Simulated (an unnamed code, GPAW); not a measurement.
## KAg2Te2 (model structure): what the settings do to the optical spectrum

How far do the settings move the optical read-outs of KAg2Te2 (model structure)? The cell was made here by substitution or stacking, whether or not such a phase is known. It was built so: All Cu replaced by Ag and Se replaced by Te in the Fmmm structure of KCu2Se2. The cell is first relaxed with the unnamed code.

Method: DFT, revPBE, plane-wave PAW (GPAW data sets), scalar-relativistic, RPA, optical limit, in GPAW 26.7.0.

## 1. Starting point

It takes space group Fmmm (No. 69, orthorhombic). Conventional cell: a = 6.100 Å, b = 6.130 Å, c = 14.720 Å, α = 90.00°, β = 90.00°, γ = 90.00°. Te has 4 Ag at 2.68 Å and 4 K at 3.70 to 3.72 Å nearest. Nearest to Ag lie 4 Te at 2.68 Å. Nearest to K lie 8 Te at 3.70 to 3.72 Å. All Cu replaced by Ag and Se replaced by Te in the Fmmm structure of KCu2Se2. Farther neighbours and most contacts between anions are not listed.

## 2. Relaxation

The structure was built or cut out here, so it is relaxed before any spectrum is computed.

This step: DFT, revPBE, plane-wave PAW, default files, scalar-relativistic, relaxation (unnamed code).

input.yaml reads:

```yaml
crystal:
  lattice:
    - [0.0, 3.06522603, 7.35988713]
    - [3.05012107, 0.0, 7.35988713]
    - [3.05012107, 3.06522603, 0.0]
  atoms:
    - { symbol: Te, position: [0.8572, 0.8572, 0.1428] }
    - { symbol: Te, position: [0.1428, 0.1428, 0.8572] }
    - { symbol: Ag, position: [0.75, 0.75, 0.75] }
    - { symbol: Ag, position: [0.25, 0.25, 0.25] }
    - { symbol: K, position: [0.5, 0.5, 0.5] }
kpoints:
  mp_grid: { grid: [6, 6, 6] }
scf:
  occupations: { method: fermi_dirac, width: 0.05 }
hamiltonian:
  xc: revpbe
output:
  forces: true
  stress: true
relax:
  f_tol: 0.02
  max_steps: 50
  cell: {}
```

Run with:

```sh
> dft run input.yaml --threads 1 --pin off --max-ram 4096MiB --backend cpu --events-out ev --progress --plain --runs-dir out
```

Numbers of over 12 decimals in the logs are rounded to 6 here.

What it wrote:

```text
Engine: dft, aarch64-unknown-linux-gnu
Pseudopotentials: kind: paw
Pseudopotential: Te, paw, valence charge 16, recommended cutoff 420 eV (normal), Te.paw
Pseudopotential: Ag, paw, valence charge 19, recommended cutoff 420 eV (normal), Ag.paw
Pseudopotential: K, paw, valence charge 9, recommended cutoff 420 eV (normal), K.paw
Functional definition: revPBE
  parameter kappa = 1.245
[...]
cell:  # Å, volume = 159.4560 Å³
    - [0, 3.228675, 7.646038]
    - [3.229611, 0, 7.646038]
    - [3.229611, 3.228675, 0]
  atoms:
    - { symbol: Te, position: [0.865322, 0.865322, 0.134678] }
    - { symbol: Te, position: [0.134678, 0.134678, 0.865322] }
    - { symbol: Ag, position: [0.750000, 0.75, 0.750000] }
    - { symbol: Ag, position: [0.250000, 0.250000, 0.250000] }
    - { symbol: K, position: [0.500000, 0.500000, 0.500000] }
[key lines of the parts left out:]
SCF converged after 8 iterations
Free energy (F): -30707.992295 eV
Fermi energy:    7.500801 eV
P = ⅓ Tr σ = -0.0219 GPa (-0.219 kbar)
```

Run time: 90 s. Hardware: 1 thread of Arm Neoverse V2, shared host; peak memory 0.6 GiB.

Step by step:

| step | energy less that of the first step (eV) | largest force component (eV/Å) | pressure (GPa) | volume (Å³) |
| --- | --- | --- | --- | --- |
| 1 | 0.0000 | 2.3613 | 9.99 | 137.62 |
| 2 | -0.7666 | 0.0571 | 1.35 | 149.23 |
| 3 | -0.8019 | 0.0242 | 0.52 | 154.96 |
| 4 | -0.8090 | 0.0035 | 0.06 | 158.79 |
| 5 | -0.8091 | 0.0005 | 0.00 | 159.36 |
| 6 | -0.8091 | 0.0018 | -0.01 | 159.46 |
| 7 | -0.8092 | 0.0025 | -0.01 | 159.46 |
| 8* | -0.8123 | 0.0022 | -0.02 | 159.46 |

Relaxation steps marked * repeat the geometry before them on a plane-wave basis chosen anew for their cell, so energy and pressure can jump there.

The run keeps the 8 symmetry operations that it works with, so distortions that break them were not tested.

| cell as run | before | after | change |
| --- | --- | --- | --- |
| a (Å) | 7.973 | 8.300 | +4.1 % |
| b (Å) | 7.967 | 8.300 | +4.2 % |
| c (Å) | 4.324 | 4.567 | +5.6 % |
| α (°) | 74.33 | 74.03 | -0.4 % |
| β (°) | 74.19 | 74.04 | -0.2 % |
| γ (°) | 31.48 | 31.94 | +1.4 % |
| volume (Å³/atom) | 27.52 | 31.89 | +15.9 % |

The atoms that moved most (Å, as changes of fractional coordinates times the final cell):

| atom | dx | dy | dz | length |
| --- | --- | --- | --- | --- |
| Te2 | 0.000 | 0.000 | -0.124 | 0.124 |
| Te1 | 0.000 | 0.000 | 0.124 | 0.124 |

Final coordinates:

```xyz
5
Lattice="0.0000 3.2287 7.6460 3.2296 0.0000 7.6460 3.2296 3.2287 0.0000" Properties=species:S:1:pos:R:3 pbc="T T T"
Te    3.2296    3.2287   13.2326
Te    3.2296    3.2287    2.0595
Ag    4.8444    4.8430   11.4691
Ag    1.6148    1.6143    3.8230
K     3.2296    3.2287    7.6460
```

The relaxation ends with a largest force component of 0.0022 eV/Å and a pressure of -0.02 GPa.

## 3. Ground state

First the ground state: is it a metal or has it a gap?

This step: DFT, revPBE, plane-wave PAW (GPAW data sets), scalar-relativistic, ground state (GPAW 26.7.0).

gs.py reads:

```python
from ase import Atoms
from ase.dft.bandgap import bandgap
from gpaw import GPAW, PW, FermiDirac

atoms = Atoms(['Te', 'Te', 'Ag', 'Ag', 'K'],
              cell=[[0.00000000, 3.22867535, 7.64603772],
                    [3.22961075, 0.00000000, 7.64603772],
                    [3.22961075, 3.22867535, 0.00000000]],
              scaled_positions=[[0.86532184, 0.86532184, 0.13467816],
                                [0.13467816, 0.13467816, 0.86532184],
                                [0.75000000, 0.75000000, 0.75000000],
                                [0.25000000, 0.25000000, 0.25000000],
                                [0.50000000, 0.50000000, 0.50000000]],
              pbc=[True, True, True])
atoms.calc = GPAW(mode=PW(500), xc='revPBE', kpts={'size': (5, 5, 5), 'gamma': True},
                  occupations=FermiDirac(0.05), maxiter=150, txt='gs.txt')
print('energy (eV)', atoms.get_potential_energy())
print('Fermi level (eV)', atoms.calc.get_fermi_level())
print('valence electrons', atoms.calc.get_number_of_electrons())
print('gap (eV)', bandgap(atoms.calc, output=None)[0])
print('direct gap (eV)', bandgap(atoms.calc, direct=True, output=None)[0])
atoms.calc.write('gs.gpw')
```

Run with:

```sh
> OMP_NUM_THREADS=1 python gs.py
```

What it wrote:

```text
__  _  _
 | _ |_)|_||  |
 |__||  | ||/\| - 26.7.0

Versions:
  Python: 3.12.14
  ASE:    3.29.0
  Numpy:  2.5.5
  Scipy:  1.18.1
  Libxc:  7.0.0

Input parameters:
  mode=PW(ecut=500.0),
  kpts=MonkhorstPack(size=(5, 5, 5), gamma=True),
  maxiter=150,
  occupations=Occupations(name='fermi-dirac', width=0.05, fixmagmom=False),
  xc=XC(name='revPBE')

Diagonalizing LCAO Hamiltonian
Converting LCAO to pw mode

[...]
|          0 |       -50.803 |     2.000 |
|        ... |               |           |
|         17 |         0.299 |     2.000 |
|         18 |         0.300 |     2.000 |
[...]
|         32 |         9.600 |     0.000 |
|        ... |               |           |
|         36 |        11.962 |     0.000 |

No gap
No difference between direct/indirect transitions

--- standard output ---
energy (eV) -13.906159
Fermi level (eV) 3.934481
valence electrons 55.0
gap (eV) 0.0
direct gap (eV) 0.0
[key lines of the parts left out:]
Converged in 10 steps
Free energy:     -13.916047
dipole moment: (-0.000180, -0.000180, -0.000427)  # |e|*Ang
```

Numbers from this step:

- energy: -13.91 eV
- Fermi energy: 3.934 eV
- electrons: 55

There are states at the Fermi level within the smearing, so the occupations stay smeared and the carriers get a Drude term.

## 4. Bands for the response

The response needs many more empty bands than the density does.

This step: DFT, revPBE, plane-wave PAW (GPAW data sets), scalar-relativistic, bands at fixed density (GPAW 26.7.0).

nscf.py reads:

```python
from ase.dft.bandgap import bandgap
from gpaw import GPAW, FermiDirac

calc = GPAW('gs.gpw').fixed_density(kpts={'size': (8, 8, 8), 'gamma': True}, nbands=58, convergence={'bands': 52},
                                    occupations=FermiDirac(0.05), txt='nscf.txt')
print('gap (eV)', bandgap(calc, output=None)[0])
print('direct gap (eV)', bandgap(calc, direct=True, output=None)[0])
calc.write('full.gpw', mode='all')
```

Run with:

```sh
> OMP_NUM_THREADS=1 python nscf.py
```

What it wrote:

```text
Diagonalizing LCAO Hamiltonian
Converting LCAO to pw mode
convergence criteria:
- Maximum integral of absolute [eigenst]ate change: 4e-08 eV^2 / valence electron
maximum number of iterations: 150

SCF iterations
|iter     |      energy | eigst |  dens |
|iter:   1||             | +2.76 |       |
|iter:   2||             | +1.57 |       |
|iter:   3||             | +0.64 |       |
[...]
|iter:  11||             | -6.44 |       |
|iter:  12||             | -7.17 |       |
|iter:  13||             | -7.74c|       |
SCF steps: 13
  __  _  _
 | _ |_)|_||  |
 |__||  | ||/\| - 26.7.0

Versions:
  Python: 3.12.14
  ASE:    3.29.0
  Numpy:  2.5.5
  Scipy:  1.18.1
  Libxc:  7.0.0

Input parameters:
  mode=PW(ecut=500.0),
  convergence={'bands': 52},
  gpts=array([45, 45, 45]),
  kpts=MonkhorstPack(size=(8, 8, 8), gamma=True),
  maxiter=150,
  nbands=58,
  occupations=Occupations(name='fermi-dirac', width=0.05, fixmagmom=False),
  parallel={},
  xc=XC(name='revPBE')

--- standard output ---
gap (eV) 0.0
direct gap (eV) 0.0
```

## 5. Dielectric function, RPA

Transitions between filled and empty bands, summed over the zone, give the optical response, so mesh, band count and broadening shape it.

The induced potential is part of this response.

This step: DFT, revPBE, plane-wave PAW (GPAW data sets), scalar-relativistic, RPA, optical limit (GPAW 26.7.0).

df.py reads:

```python
from gpaw.response.df import DielectricFunction

df = DielectricFunction('full.gpw', frequencies={'type': 'nonlinear', 'domega0': 0.03, 'omega2': 8},
                        ecut=50,
                        eta=0.1,
                        nbands=52,
                        rate=0.03,
                        txt='df.txt')
for direction in ['x', 'y', 'z']:
    df.get_dielectric_function(xc='RPA', direction=direction, filename=f'df_{direction}.csv')
```

Run with:

```sh
> OMP_NUM_THREADS=1 python df.py
```

What it wrote:

```text
Using integrator: PointIntegrator
NonLinearFrequencyDescriptor(from 0.000 to 69.002 eV, 504 points)
Nonperiodic BCs:  [False False False]
Using integrator: PointIntegrator
NonLinearFrequencyDescriptor(from 0.000 to 69.002 eV, 504 points)
Nonperiodic BCs:  [False False False]
Using integrator: PointIntegrator

Calculating chi0 body with:
    Ground state adapter containing:
    Number of spins: 1
    Number of kpoints: 512
    Number of irreducible kpoints: 95
    Number of completely occupied states: 25
    Number of partially occupied states: 28

[...]
Integral kind: spectral function wings

Calculating drude chi0 with:
    Number of frequency points:504
    Plasma frequency decay rate: 0.03 eV

    Ground state adapter containing:
    Number of spins: 1
    Number of kpoints: 512
    Number of irreducible kpoints: 95
    Number of completely occupied states: 25
    Number of partially occupied states: 28

Symmetries of q_c:
    Direct symmetries (Uq -> q): 8
    Indirect symmetries (TUq -> q): 0
In total 8 allowed symmetries.

95 groups of equivalent kpoints. 81.4453125% reduction.

Integral kind: intraband
Plasma frequency:
[[2.51+0.j 0.  +0.j 0.  -0.j]
 [0.  +0.j 2.5 -0.j 0.  -0.j]
 [0.  -0.j 0.  -0.j 1.66-0.j]]
```

The Im ε has structure finer than the step of the table below, so its rows give means over 0.25 eV, whole bins alone (the curve runs from 0.305 to 10.5 eV). Peaks (eV: height): E ∥ x or y 4.380: 7.26, 5.221: 7.82; E ∥ z 0.429: 34.3, 4.425: 5.85.

Sum at mesh points, not converged in k. Table of Im ε by photon energy; means over each step:

| photon energy (eV) | E ∥ x or y | E ∥ z |
| --- | --- | --- |
| 0.50 | 17.8 | 29.4 |
| 0.75 | 5.83 | 13.9 |
| 1.00 | 1.94 | 7.69 |
| 1.25 | 0.971 | 3.06 |
| 1.50 | 0.535 | 1.36 |
| 1.75 | 0.404 | 0.891 |
| 2.00 | 0.378 | 0.582 |
| 2.25 | 0.605 | 0.633 |
| 2.50 | 1.29 | 1.15 |
| 2.75 | 2.28 | 3.02 |
| 3.00 | 2.44 | 3.98 |
| 3.25 | 3.57 | 4.47 |
| 3.50 | 4.40 | 4.84 |
| 3.75 | 3.93 | 3.60 |
| 4.00 | 4.86 | 3.36 |
| 4.25 | 6.21 | 4.88 |
| 4.50 | 6.52 | 5.28 |
| 4.75 | 5.74 | 3.88 |
| 5.00 | 6.37 | 4.03 |
| 5.25 | 7.50 | 3.50 |
| 5.50 | 6.51 | 3.52 |
| 5.75 | 5.82 | 3.96 |
| 6.00 | 5.03 | 4.41 |
| 6.25 | 4.18 | 3.59 |
| 6.50 | 3.65 | 3.19 |
| 6.75 | 3.31 | 3.06 |
| 7.00 | 2.98 | 3.06 |
| 7.25 | 2.99 | 3.16 |
| 7.50 | 3.09 | 2.96 |
| 7.75 | 3.06 | 2.95 |
| 8.00 | 2.62 | 2.92 |
| 8.25 | 2.57 | 2.76 |
| 8.50 | 2.16 | 2.54 |
| 8.75 | 1.92 | 2.35 |
| 9.00 | 1.60 | 2.13 |
| 9.25 | 1.39 | 2.15 |
| 9.50 | 1.24 | 2.26 |
| 9.75 | 1.28 | 1.99 |
| 10.00 | 1.35 | 1.79 |
| 10.25 | 1.24 | 1.49 |

## 6. Local-field cutoff, 15 eV

Local fields come from the short-wavelength part of the response; the cutoff sets how many plane waves describe it.

df.py reads:

```python
from gpaw.response.df import DielectricFunction

df = DielectricFunction('full.gpw', frequencies={'type': 'nonlinear', 'domega0': 0.03, 'omega2': 8},
                        ecut=15,
                        eta=0.1,
                        nbands=52,
                        rate=0.03,
                        txt='df.txt')
for direction in ['z']:
    df.get_dielectric_function(xc='RPA', direction=direction, filename=f'df_{direction}.csv')
```

Run with:

```sh
> OMP_NUM_THREADS=1 python df.py
```

What it wrote:

```text
Using integrator: PointIntegrator
NonLinearFrequencyDescriptor(from 0.000 to 69.002 eV, 504 points)
Nonperiodic BCs:  [False False False]
Using integrator: PointIntegrator
NonLinearFrequencyDescriptor(from 0.000 to 69.002 eV, 504 points)
Nonperiodic BCs:  [False False False]
Using integrator: PointIntegrator

Calculating chi0 body with:
    Ground state adapter containing:
    Number of spins: 1
    Number of kpoints: 512
    Number of irreducible kpoints: 95
    Number of completely occupied states: 25
    Number of partially occupied states: 28

[...]
Integral kind: spectral function wings

Calculating drude chi0 with:
    Number of frequency points:504
    Plasma frequency decay rate: 0.03 eV

    Ground state adapter containing:
    Number of spins: 1
    Number of kpoints: 512
    Number of irreducible kpoints: 95
    Number of completely occupied states: 25
    Number of partially occupied states: 28

Symmetries of q_c:
    Direct symmetries (Uq -> q): 8
    Indirect symmetries (TUq -> q): 0
In total 8 allowed symmetries.

95 groups of equivalent kpoints. 81.4453125% reduction.

Integral kind: intraband
Plasma frequency:
[[2.51+0.j 0.  +0.j 0.  -0.j]
 [0.  +0.j 2.5 -0.j 0.  -0.j]
 [0.  -0.j 0.  -0.j 1.66-0.j]]
```

The local-field cutoff is low, so local fields may not be converged.

(Part 1 of 2 ends here.)

[Machine, clock and banner lines and Python warnings are left out of the logs.]

[Logs are printed without paths, hosts, clocks, repeated set-up lines and the standing remarks that a program may print on its own settings, such as how far it seeks lower states.]

[Hosts, paths, dates, database ids (printed as entryN), source tags and the programs' standing remarks are cut or masked in the printed files.]
